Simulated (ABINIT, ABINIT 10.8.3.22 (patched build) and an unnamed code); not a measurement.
# Na2H6Pt (Fm-3m): Bethe-Salpeter spectra with ABINIT

Wanted: excitons and ε₂ of Na2H6Pt (Fm-3m).

Method: LDA and many-body steps on it, plane waves, in ABINIT 10.8.3.22 (patched build) and the unnamed code.

Report form: the programs' logs are mostly left out.

## 1. The starting structure

The structure is cubic, space group Fm-3m (No. 225). Conventional cell: a = 7.259 Å, b = 7.259 Å, c = 7.259 Å, α = 90.00°, β = 90.00°, γ = 90.00°. Nearest to Na lie 12 H at 2.57 Å. H has 1 Pt at 1.64 Å and 4 H at 2.32 Å and 4 Na at 2.57 Å nearest. Nearest to Pt lie 6 H at 1.64 Å. Farther neighbours are not listed.

The cell and positions are those that the Materials Project relaxed with its own functionals (PBE, PBE+U or r2SCAN), kept fixed. Spin-orbit coupling is left out unless a step names it.

## 2. Empty states on the mesh, 2×2×2 mesh, 73 bands

This step: ABINIT 10.8.3.22 (patched build); DFT, LDA, plane waves, norm-conserving pseudopotentials.

The sums over transitions need many empty states on a uniform mesh; this step solves for them.

run.abi

```
acell 3*1.0 Angstrom
rprim 
  0.000000000000 3.629315950000 3.629315950000
  3.629315950000 0.000000000000 3.629315950000
  3.629315950000 3.629315950000 0.000000000000
ntypat 3
znucl 11 1 78
natom 9
typat 1 1 2 2 2 2 2 2 3
xred 
  0.750000000000 0.750000000000 0.750000000000
  0.250000000000 0.250000000000 0.250000000000
  0.774464350000 0.774464350000 0.225535650000
  0.225535650000 0.774464350000 0.225535650000
  0.774464350000 0.225535650000 0.225535650000
  0.225535650000 0.225535650000 0.774464350000
  0.774464350000 0.225535650000 0.774464350000
  0.225535650000 0.774464350000 0.774464350000
  0.000000000000 0.000000000000 0.000000000000
pp_dirpath "pseudos"
pseudos "Na.upf, H.upf, Pt.upf"
ecut 38
ngkpt 2 2 2
nshiftk 1
shiftk 0 0 0
kptopt 1
chksymbreak 0
iscf -2
irdden 1
istwfk *1
nband 73
nbdbuf 6
tolwfr 1e-09
nstep 60
prtvol 0
indata_prefix "in"
outdata_prefix "out"
tmpdata_prefix "tmp"
```

On the command line:

```console
> abinit run.abi > log
```

Numbers from this step:

* gap: 3.341 eV
* k of the valence top: 0.5, 0, 0
* k of the conduction bottom: 0.5, 0.5, 0
* least direct gap: 4.115 eV
* k points computed: 3
* lowest point of the top converged band, above the valence top: 31.28 eV

On this mesh the gap is 3.341 eV.

The density comes from a self-consistent run that is not shown.

## 3. Screening, 2×2×2 mesh, 67 bands, screening to 98 eV

The RPA dielectric matrix is built and inverted for each q.

This step: RPA screening on LDA, plane waves, norm-conserving pseudopotentials.

Changes to run.abi since step 2:

```diff
@@ -27,10 +27,11 @@
 chksymbreak 0
-iscf -2
-irdden 1
 istwfk *1
-nband 73
-nbdbuf 6
-tolwfr 1e-09
-nstep 60
-prtvol 0
+occopt 1
+irdwfk 1
+optdriver 3
+nband 67
+ecuteps 3.6
+inclvkb 2
+awtr 1
+symchi 1
 indata_prefix "in"
```

On the command line:

```console
> abinit run.abi > log
```

Numbers from this step:

| Quantity | Value |
| --- | --- |
| ε∞ with local fields, on this mesh, along the program's q direction | 4.106 |
| the same without local fields | 5.08 |
| plasma frequency | 24.61 eV |
| plane waves in the screening matrix | 181 |

Local fields lower ε∞ by 19 %. On a Γ-centred mesh this coarse the value itself is usually too large, while a short band sum pulls it down.

## 4. Self-energy, 2×2×2 mesh, 67 bands, screening to 98 eV

The self-energy is evaluated for the states that the input lists, and the levels follow from it, in one-shot runs by the linearised quasiparticle equation.

This step: G0W0 on LDA, plane waves, norm-conserving pseudopotentials.

Changes to run.abi since step 3:

```diff
@@ -30,8 +30,19 @@
 irdwfk 1
-optdriver 3
+optdriver 4
 nband 67
+gwcalctyp 0
+ecutsigx 38
+symsigma 1
+nkptgw 3
+kptgw 
+  0.5000000000 0.0000000000 0.0000000000
+  0.5000000000 0.5000000000 0.0000000000
+  0.0000000000 0.0000000000 0.0000000000
+bdgw 
+  20 23
+  20 23
+  19 24
 ecuteps 3.6
-inclvkb 2
-awtr 1
-symchi 1
+irdscr 1
+ppmodel 1
 indata_prefix "in"
```

On the command line:

```console
> abinit run.abi > log
```

Numbers from this step:

```
G0W0 gap on the points computed              : 5.478 eV
starting gap on the mesh                     : 3.341 eV
k of the valence top                         : 0.5, 0, 0
k of the conduction bottom                   : 0.5, 0.5, 0
least direct G0W0 gap on the computed points : 6.345 eV
```

The gap on the mesh goes from 3.34 eV to 5.48 eV, a correction of +2.14 eV.

The gap opens by 2.137 eV; the next steps shift the empty bands rigidly by 2.137 eV. The least direct G0W0 gap is 6.345 eV, so this shift leaves the direct transitions −0.09 eV off.

## 5. Excitons

Light makes an electron and a hole together. The Bethe-Salpeter equation adds their screened attraction and their exchange, in a window of bands around the gap.

This step: Bethe-Salpeter equation on LDA with a scissors shift, plane waves, norm-conserving pseudopotentials.

Changes to run.abi since step 4:

```diff
@@ -30,19 +30,17 @@
 irdwfk 1
-optdriver 4
-nband 67
-gwcalctyp 0
-ecutsigx 38
-symsigma 1
-nkptgw 3
-kptgw 
-  0.5000000000 0.0000000000 0.0000000000
-  0.5000000000 0.5000000000 0.0000000000
-  0.0000000000 0.0000000000 0.0000000000
-bdgw 
-  20 23
-  20 23
-  19 24
+optdriver 99
+bs_calctype 1
+mbpt_sciss 2.137 eV
+bs_loband 14
+nband 27
+bs_exchange_term 1
+bs_coulomb_term 11
+bs_coupling 0
+bs_algorithm 1
+bs_freq_mesh 0 12 0.1 eV
+zcut 0.15 eV
 ecuteps 3.6
+ecutwfn 19
+inclvkb 2
 irdscr 1
-ppmodel 1
 indata_prefix "in"
```

On the command line:

```console
> abinit run.abi > log
```

This step gave:

* direct gap of the transition levels: 6.252 eV
* transitions in the window: 384
* first strong exciton (over a fiftieth of the strongest listed): 5.268 eV
* lowest state: 5.222 eV
* binding of the lowest state below the direct gap: 1.030 eV
* Coulomb term of one mesh cell: 1.089 eV

The binding is 0.95 times the screened Coulomb term of one mesh cell (1.09 eV), so it is not shown settled.

The lowest state lies at 5.222 eV, 1.030 eV under the direct gap.

Lines within 3 meV are set at the lowest of them, and the highest group, which the list may cut short, is left out. Lines of the exciton spectrum (strongest = 100):

| position (eV) | lines merged | oscillator strength, relative |
| --- | --- | --- |
| 5.222 | 1 | 0.0 |
| 5.268 | 1 | 10 |
| 5.276 | 1 | 15 |
| 5.293 | 1 | 4.1 |
| 5.374 | 1 | 70 |
| 5.392 | 2 | 100 |
| 5.482 | 2 | 1.9 |
| 5.768 | 2 | 0.1 |
| 5.836 | 1 | 0.0 |
| 6.068 | 2 | 0.0 |
| 6.160 | 1 | 0.0 |

Mean over the three Cartesian directions of q; broadening 0.15 eV; transition window only. Limits: finite bands, cutoff and mesh; no spin polarisation; d states lean on the start; no spin-orbit coupling; coarse k mesh; exciton not shown settled in the k mesh. The ε₂ by photon energy; read off at these points:

| photon energy (eV) | BSE | no electron-hole interaction | Kohn-Sham, no shift |
| --- | --- | --- | --- |
| 0.00 | 0 | 0 | 0 |
| 0.30 | 0.0062 | 0.0039 | 0.011 |
| 0.60 | 0.0126 | 0.0078 | 0.0226 |
| 1.00 | 0.0218 | 0.0134 | 0.0398 |
| 1.30 | 0.0294 | 0.0178 | 0.0551 |
| 1.60 | 0.0380 | 0.0227 | 0.0738 |
| 1.90 | 0.0480 | 0.0281 | 0.0976 |
| 2.30 | 0.0646 | 0.0365 | 0.143 |
| 2.60 | 0.0806 | 0.044 | 0.197 |
| 2.90 | 0.101 | 0.053 | 0.286 |
| 3.20 | 0.129 | 0.0639 | 0.455 |
| 3.50 | 0.168 | 0.0775 | 0.871 |
| 3.90 | 0.253 | 0.102 | 4.34 |
| 4.20 | 0.371 | 0.129 | 9.81 |
| 4.50 | 0.609 | 0.166 | 2.37 |
| 4.80 | 1.24 | 0.224 | 2.47 |
| 5.10 | 4.20 | 0.323 | 5.36 |
| 5.40 | 15.2 | 0.521 | 6.38 |
| 5.50 | 9.86 | 0.637 | 10.8 |
| 5.80 | 2.62 | 1.45 | 15.1 |
| 6.10 | 2.80 | 6.43 | 3.99 |
| 6.40 | 7.06 | 6.75 | 3.51 |
| 6.80 | 17.2 | 2.01 | 6.91 |
| 6.90 | 26.1 | 2.27 | 4.06 |
| 7.10 | 12.4 | 4.71 | 2.43 |
| 7.40 | 3.18 | 4.37 | 5.93 |
| 7.70 | 2.89 | 15.8 | 2.96 |
| 7.90 | 5.28 | 17.4 | 1.71 |
| 8.00 | 3.84 | 11.8 | 1.78 |
| 8.40 | 1.32 | 3.01 | 5.38 |
| 8.70 | 3.25 | 7.10 | 2.83 |
| 9.00 | 1.84 | 4.88 | 1.40 |
| 9.30 | 1.02 | 2.49 | 0.592 |
| 9.60 | 2.66 | 7.38 | 0.427 |
| 9.70 | 3.49 | 6.11 | 0.475 |
| 10.00 | 1.32 | 1.78 | 0.811 |
| 10.30 | 1.86 | 2.23 | 0.418 |
| 10.60 | 1.31 | 5.56 | 0.918 |
| 10.90 | 0.655 | 2.93 | 1.64 |
| 11.30 | 0.682 | 0.890 | 0.692 |
| 11.60 | 0.643 | 0.451 | 1.28 |
| 11.90 | 2.17 | 0.556 | 0.618 |

## 6. Triplet (no exchange term)

Changes to run.abi since step 5:

```diff
@@ -33,5 +33,5 @@
 mbpt_sciss 2.137 eV
-bs_loband 14
-nband 27
-bs_exchange_term 1
+bs_loband 16
+nband 23
+bs_exchange_term 0
 bs_coulomb_term 11
@@ -39,3 +39,3 @@
 bs_algorithm 1
-bs_freq_mesh 0 12 0.1 eV
+bs_freq_mesh 0 10 0.1 eV
 zcut 0.15 eV
```

On the command line:

```console
> abinit run.abi > log
```

The lowest triplet lies at 5.062 eV; without spin-orbit coupling triplets are dark, so no spectrum is read.

## 7. Beyond Tamm-Dancoff

Changes to run.abi since step 6:

```diff
@@ -35,5 +35,5 @@
 nband 23
-bs_exchange_term 0
+bs_exchange_term 1
 bs_coulomb_term 11
-bs_coupling 0
+bs_coupling 1
 bs_algorithm 1
```

On the command line:

```console
> abinit run.abi > log
```

This step gave:

* direct gap of the transition levels: 6.252 eV
* transitions in the window: 96
* lowest state: 5.23 eV
* binding of the lowest state below the direct gap: 1.022 eV
* Coulomb term of one mesh cell: 1.089 eV

The binding is 0.94 times the screened Coulomb term of one mesh cell (1.09 eV), so it is not shown settled.

The lowest state lies at 5.230 eV, 1.022 eV under the direct gap.

## 8. RPA with local fields (no direct term)

Changes to run.abi since step 7:

```diff
@@ -33,9 +33,9 @@
 mbpt_sciss 2.137 eV
-bs_loband 16
-nband 23
+bs_loband 14
+nband 27
 bs_exchange_term 1
-bs_coulomb_term 11
-bs_coupling 1
-bs_algorithm 1
-bs_freq_mesh 0 10 0.1 eV
+bs_coulomb_term 0
+bs_coupling 0
+bs_algorithm 2
+bs_freq_mesh 0 12 0.1 eV
 zcut 0.15 eV
@@ -45,2 +45,4 @@
 irdscr 1
+bs_haydock_niter 300
+bs_haydock_tol -0.02 0
 indata_prefix "in"
```

On the command line:

```console
> abinit run.abi > log
```

This step gave:

```yaml
direct_gap_of_the_transition_levels: 6.252 eV
transitions_in_the_window: 384
```

## 9. Dielectric constant by perturbation theory

This step: unnamed code; DFT, LDA, linear response to an electric field, plane waves, PAW.

ε∞ sets how strongly the crystal screens. Perturbation theory gives it with local fields and without a sum over empty bands.

input.yaml

```yaml
crystal:
  lattice:
    - [0.0, 3.62931595, 3.62931595]
    - [3.62931595, 0.0, 3.62931595]
    - [3.62931595, 3.62931595, 0.0]
  atoms:
    - { symbol: Na, position: [0.75, 0.75, 0.75] }
    - { symbol: Na, position: [0.25, 0.25, 0.25] }
    - { symbol: H, position: [0.77446435, 0.77446435, 0.22553565] }
    - { symbol: H, position: [0.22553565, 0.77446435, 0.22553565] }
    - { symbol: H, position: [0.77446435, 0.22553565, 0.22553565] }
    - { symbol: H, position: [0.22553565, 0.22553565, 0.77446435] }
    - { symbol: H, position: [0.77446435, 0.22553565, 0.77446435] }
    - { symbol: H, position: [0.22553565, 0.77446435, 0.77446435] }
    - { symbol: Pt, position: [0.0, 0.0, 0.0] }
kpoints:
  mp_grid: { grid: [6, 6, 6] }
hamiltonian:
  xc: lda
scf:
  occupations: { method: fixed }
dielectric: {}
```

On the command line:

```console
> dft run input.yaml --threads 1 --pin off --max-ram 1382MiB --backend cpu --events-out ev --progress --plain --runs-dir out
```

Wall time 74 s (1 thread); peak memory 0.62 GiB.

The field response gives a mean ε∞ of 3.46, which the model screening below takes as its input.

## 10. Model screening

This step: ABINIT 10.8.3.22 (patched build); Bethe-Salpeter equation on LDA with a scissors shift, plane waves, norm-conserving pseudopotentials.

Changes to run.abi since step 8:

```diff
@@ -36,3 +36,3 @@
 bs_exchange_term 1
-bs_coulomb_term 0
+bs_coulomb_term 21
 bs_coupling 0
@@ -44,3 +44,4 @@
 inclvkb 2
-irdscr 1
+mdf_epsinf 3.46
+irdden 1
 bs_haydock_niter 300
```

On the command line:

```console
> abinit run.abi > log
```

Numbers from this step:

```yaml
direct_gap_of_the_transition_levels: 6.252 eV
transitions_in_the_window: 384
coulomb_term_of_one_mesh_cell: 1.291 eV
```

## 11. Empty states on the mesh, 4×4×4 mesh, 42 bands

This step: DFT, LDA, plane waves, norm-conserving pseudopotentials.

Changes to run.abi since step 10:

```diff
@@ -22,28 +22,15 @@
 ecut 38
-ngkpt 2 2 2
+ngkpt 4 4 4
 nshiftk 1
-shiftk 0 0 0
-kptopt 1
+shiftk 0.11 0.21 0.31
+kptopt 3
 chksymbreak 0
+iscf -2
+irdden 1
 istwfk *1
-occopt 1
-irdwfk 1
-optdriver 99
-bs_calctype 1
-mbpt_sciss 2.137 eV
-bs_loband 14
-nband 27
-bs_exchange_term 1
-bs_coulomb_term 21
-bs_coupling 0
-bs_algorithm 2
-bs_freq_mesh 0 12 0.1 eV
-zcut 0.15 eV
-ecuteps 3.6
-ecutwfn 19
-inclvkb 2
-mdf_epsinf 3.46
-irdden 1
-bs_haydock_niter 300
-bs_haydock_tol -0.02 0
+nband 42
+nbdbuf 4
+tolwfr 1e-09
+nstep 60
+prtvol 0
 indata_prefix "in"
```

On the command line:

```console
> abinit run.abi > log
```

This step gave:

* gap: 3.369 eV
* k of the valence top: -0.2225, -0.1975, -0.4225
* k of the conduction bottom: 0.0275, -0.4475, -0.4225
* least direct gap: 4.173 eV
* k points computed: 64
* lowest point of the top converged band, above the valence top: 15.58 eV

On this mesh the gap is 3.369 eV.

## 12. Denser, shifted k mesh (4×4×4)

This step: Bethe-Salpeter equation on LDA with a scissors shift, plane waves, norm-conserving pseudopotentials.

Changes to run.abi since step 11:

```diff
@@ -27,10 +27,23 @@
 chksymbreak 0
-iscf -2
+istwfk *1
+occopt 1
+irdwfk 1
+optdriver 99
+bs_calctype 1
+mbpt_sciss 2.137 eV
+bs_loband 14
+nband 27
+bs_exchange_term 1
+bs_coulomb_term 21
+bs_coupling 0
+bs_algorithm 2
+bs_freq_mesh 0 12 0.1 eV
+zcut 0.15 eV
+ecuteps 3
+ecutwfn 19
+inclvkb 2
+mdf_epsinf 3.46
 irdden 1
-istwfk *1
-nband 42
-nbdbuf 4
-tolwfr 1e-09
-nstep 60
-prtvol 0
+bs_haydock_niter 300
+bs_haydock_tol -0.02 0
 indata_prefix "in"
```

On the command line:

```console
> abinit run.abi > log
```

This step gave:

```
direct gap of the transition levels : 6.310 eV
transitions in the window           : 3072
Coulomb term of one mesh cell       : 0.6457 eV
```

## 13. Empty states on the mesh, 4×4×4 mesh, 42 bands

This step: DFT, LDA, plane waves, norm-conserving pseudopotentials.

Changes to run.abi since step 12:

```diff
@@ -27,23 +27,10 @@
 chksymbreak 0
+iscf -2
+irdden 1
 istwfk *1
-occopt 1
-irdwfk 1
-optdriver 99
-bs_calctype 1
-mbpt_sciss 2.137 eV
-bs_loband 14
-nband 27
-bs_exchange_term 1
-bs_coulomb_term 21
-bs_coupling 0
-bs_algorithm 2
-bs_freq_mesh 0 12 0.1 eV
-zcut 0.15 eV
-ecuteps 3
-ecutwfn 19
-inclvkb 2
-mdf_epsinf 3.46
-irdden 1
-bs_haydock_niter 300
-bs_haydock_tol -0.02 0
+nband 42
+nbdbuf 4
+tolwfr 1e-09
+nstep 60
+prtvol 0
 indata_prefix "in"
```

On the command line:

```console
> abinit run.abi > log
```

This step gave:

```yaml
gap: 3.369 eV
k_of_the_valence_top: -0.2225, -0.1975, -0.4225
k_of_the_conduction_bottom: 0.0275, -0.4475, -0.4225
least_direct_gap: 4.173 eV
k_points_computed: 64
lowest_point_of_the_top_converged_band_above_the_valence_top: 15.58 eV
```

On this mesh the gap is 3.369 eV.

## 14. Denser, shifted k mesh (4×4×4)

This step: Bethe-Salpeter equation on LDA with a scissors shift, plane waves, norm-conserving pseudopotentials.

Changes to run.abi since step 13:

```diff
@@ -27,10 +27,23 @@
 chksymbreak 0
-iscf -2
+istwfk *1
+occopt 1
+irdwfk 1
+optdriver 99
+bs_calctype 1
+mbpt_sciss 2.137 eV
+bs_loband 14
+nband 27
+bs_exchange_term 1
+bs_coulomb_term 21
+bs_coupling 0
+bs_algorithm 2
+bs_freq_mesh 0 12 0.1 eV
+zcut 0.15 eV
+ecuteps 3
+ecutwfn 19
+inclvkb 2
+mdf_epsinf 3.46
 irdden 1
-istwfk *1
-nband 42
-nbdbuf 4
-tolwfr 1e-09
-nstep 60
-prtvol 0
+bs_haydock_niter 300
+bs_haydock_tol -0.02 0
 indata_prefix "in"
```

On the command line:

```console
> abinit run.abi > log
```

This step gave:

| Item | Value |
| --- | --- |
| direct gap of the transition levels | 6.310 eV |
| transitions in the window | 3072 |
| Coulomb term of one mesh cell | 0.6457 eV |

## 15. Window without empty bands

Changes to run.abi since step 14:

```diff
@@ -22,6 +22,6 @@
 ecut 38
-ngkpt 4 4 4
+ngkpt 2 2 2
 nshiftk 1
-shiftk 0.11 0.21 0.31
-kptopt 3
+shiftk 0 0 0
+kptopt 1
 chksymbreak 0
@@ -33,17 +33,14 @@
 mbpt_sciss 2.137 eV
-bs_loband 14
-nband 27
+bs_loband 16
+nband 21
 bs_exchange_term 1
-bs_coulomb_term 21
+bs_coulomb_term 11
 bs_coupling 0
-bs_algorithm 2
-bs_freq_mesh 0 12 0.1 eV
+bs_algorithm 1
+bs_freq_mesh 0 9 0.05 eV
 zcut 0.15 eV
-ecuteps 3
+ecuteps 3.6
 ecutwfn 19
 inclvkb 2
-mdf_epsinf 3.46
-irdden 1
-bs_haydock_niter 300
-bs_haydock_tol -0.02 0
+irdscr 1
 indata_prefix "in"
```

On the command line:

```console
> abinit run.abi > log
```

The run stopped with an error.

The program's words: BSp%nbnds cannot be smaller than homo while BSp%nbnds = 21 and Dtset%nelect =    42.00

The fault put into this input: window without empty bands.

## 16. The runs together

| run | mesh | transitions | broadening (eV) | direct gap (eV) | lowest state (eV) | binding (eV) | mesh cell's term (eV) | tallest peak (eV) | height |
| --- | --- | --- | --- | --- | --- | --- | --- | --- | --- |
| excitons | 2×2×2 | 384 | 0.15 | 6.252 | 5.222 | 1.030 | 1.089 | 6.90 | 26.1 |
| triplet (no exchange term) | 2×2×2 | 96 | 0.15 | 6.252 | 5.062 | 1.190 | 1.089 | - | - |
| beyond Tamm-Dancoff | 2×2×2 | 96 | 0.15 | 6.252 | 5.230 | 1.022 | 1.089 | 7.00 | 18.5 |
| RPA with local fields (no direct term) | 2×2×2 | 384 | 0.15 | 6.252 | - | - | - | 8.20 | 20.2 |
| model screening | 2×2×2 | 384 | 0.15 | 6.252 | - | - | 1.291 | 6.80 | 28.0 |
| denser, shifted k mesh (4×4×4) | 4×4×4 | 3072 | 0.15 | 6.310 | - | - | 0.646 | 6.30 | 8.00 |
| denser, shifted k mesh (4×4×4) | 4×4×4 | 3072 | 0.15 | 6.310 | - | - | 0.646 | 6.30 | 8.00 |

## 17. Results

| Item | Value |
| --- | --- |
| excitons | lowest state 5.222 eV (not settled in the k mesh) |
| triplet (no exchange term) | lowest state 5.062 eV (not settled in the k mesh) |
| beyond Tamm-Dancoff | lowest state 5.230 eV (not settled in the k mesh) |
| RPA with local fields (no direct term) | tallest peak 8.2 eV |
| model screening | tallest peak 6.8 eV |
| denser, shifted k mesh (4×4×4) | tallest peak 6.3 eV |
| denser, shifted k mesh (4×4×4) | tallest peak 6.3 eV |

In words: On the 2×2×2 mesh the lowest exciton lies at 5.222 eV, 1.030 eV below the direct gap; one cell of the mesh carries a screened Coulomb term of 1.09 eV, so this binding is not shown settled. That state is dark or weak; the first strong one lies at 5.268 eV. Bindings below are those of the lowest state. Triplet (no exchange term), against «excitons (2×2×2)»: the lowest state moves by −0.160 eV (keys changed: bs_loband, nband, bs_exchange_term and bs_freq_mesh). Triplets are dark. Beyond Tamm-Dancoff, against «excitons (2×2×2)»: the lowest state moves by +0.008 eV (keys changed: bs_loband, nband, bs_coupling and bs_freq_mesh). RPA with local fields (no direct term), against «excitons (2×2×2)»: the tallest peak goes from 6.90 eV to 8.20 eV (keys changed: bs_coulomb_term, bs_algorithm, bs_haydock_niter and bs_haydock_tol). Model screening, against «excitons (2×2×2)»: the tallest peak goes from 6.90 eV to 6.80 eV (keys changed: bs_coulomb_term, bs_algorithm, irdscr, mdf_epsinf, irdden, bs_haydock_niter and bs_haydock_tol). Denser, shifted k mesh (4×4×4), against «model screening (2×2×2)»: the tallest peak goes from 6.80 eV to 6.30 eV (keys changed: ngkpt, shiftk, kptopt and ecuteps). Denser, shifted k mesh (4×4×4), against «denser, shifted k mesh (4×4×4)»: the tallest peak stays. For «beyond Tamm-Dancoff» the program prints the energy to 0.01 eV alone, so further digits and smaller shifts mean nothing. A rigid shift treats all transitions alike. In the G0W0 table the openings from the upper filled bands to the empty bands at the same k run from +2.23 to +2.62 eV (median +2.34), where the shift is +2.14 eV, so peaks stand off by such differences. Lines within a few meV of each other can be one level split by numerical noise, or distinct levels. Screening is static and electronic alone, and only transitions inside the band window count. The 2×2×2 mesh is coarse for this cell, which bears on the long-range parts of exchange and screening. The runs have no spin polarisation. For a closed low-spin shell that is the natural state; where a d or f shell is open it is a constraint, and the gap is then not the crystal's own. With d states at the gap, one-shot GW leans hard on its start. The many-body steps are scalar-relativistic: spin-orbit coupling is not in them.

[Paths, hosts, dates, memory and timing lines, banners, echoed tables and standing remarks are left out of the program output.]

[Logs are printed without paths, hosts, clocks, repeated set-up lines and the standing remarks that a program may print on its own settings, such as how far it seeks lower states.]

[Runs of the session that timed out or met a known fault of the program may be left out.]

[Hosts, paths, dates, database ids (printed as entryN), source tags and the programs' standing remarks are cut or masked in the printed files.]

[G0W0 gaps are taken among the corrected bands and points alone; a level outside them can change the order at an edge.]

[Where the unnamed code stands beside ABINIT at settings called matched, ABINIT's density can come from a denser mesh and the files from another edition; pairs whose starting gaps differed by over 0.03 eV were left out, so agreement reads better than it is.]
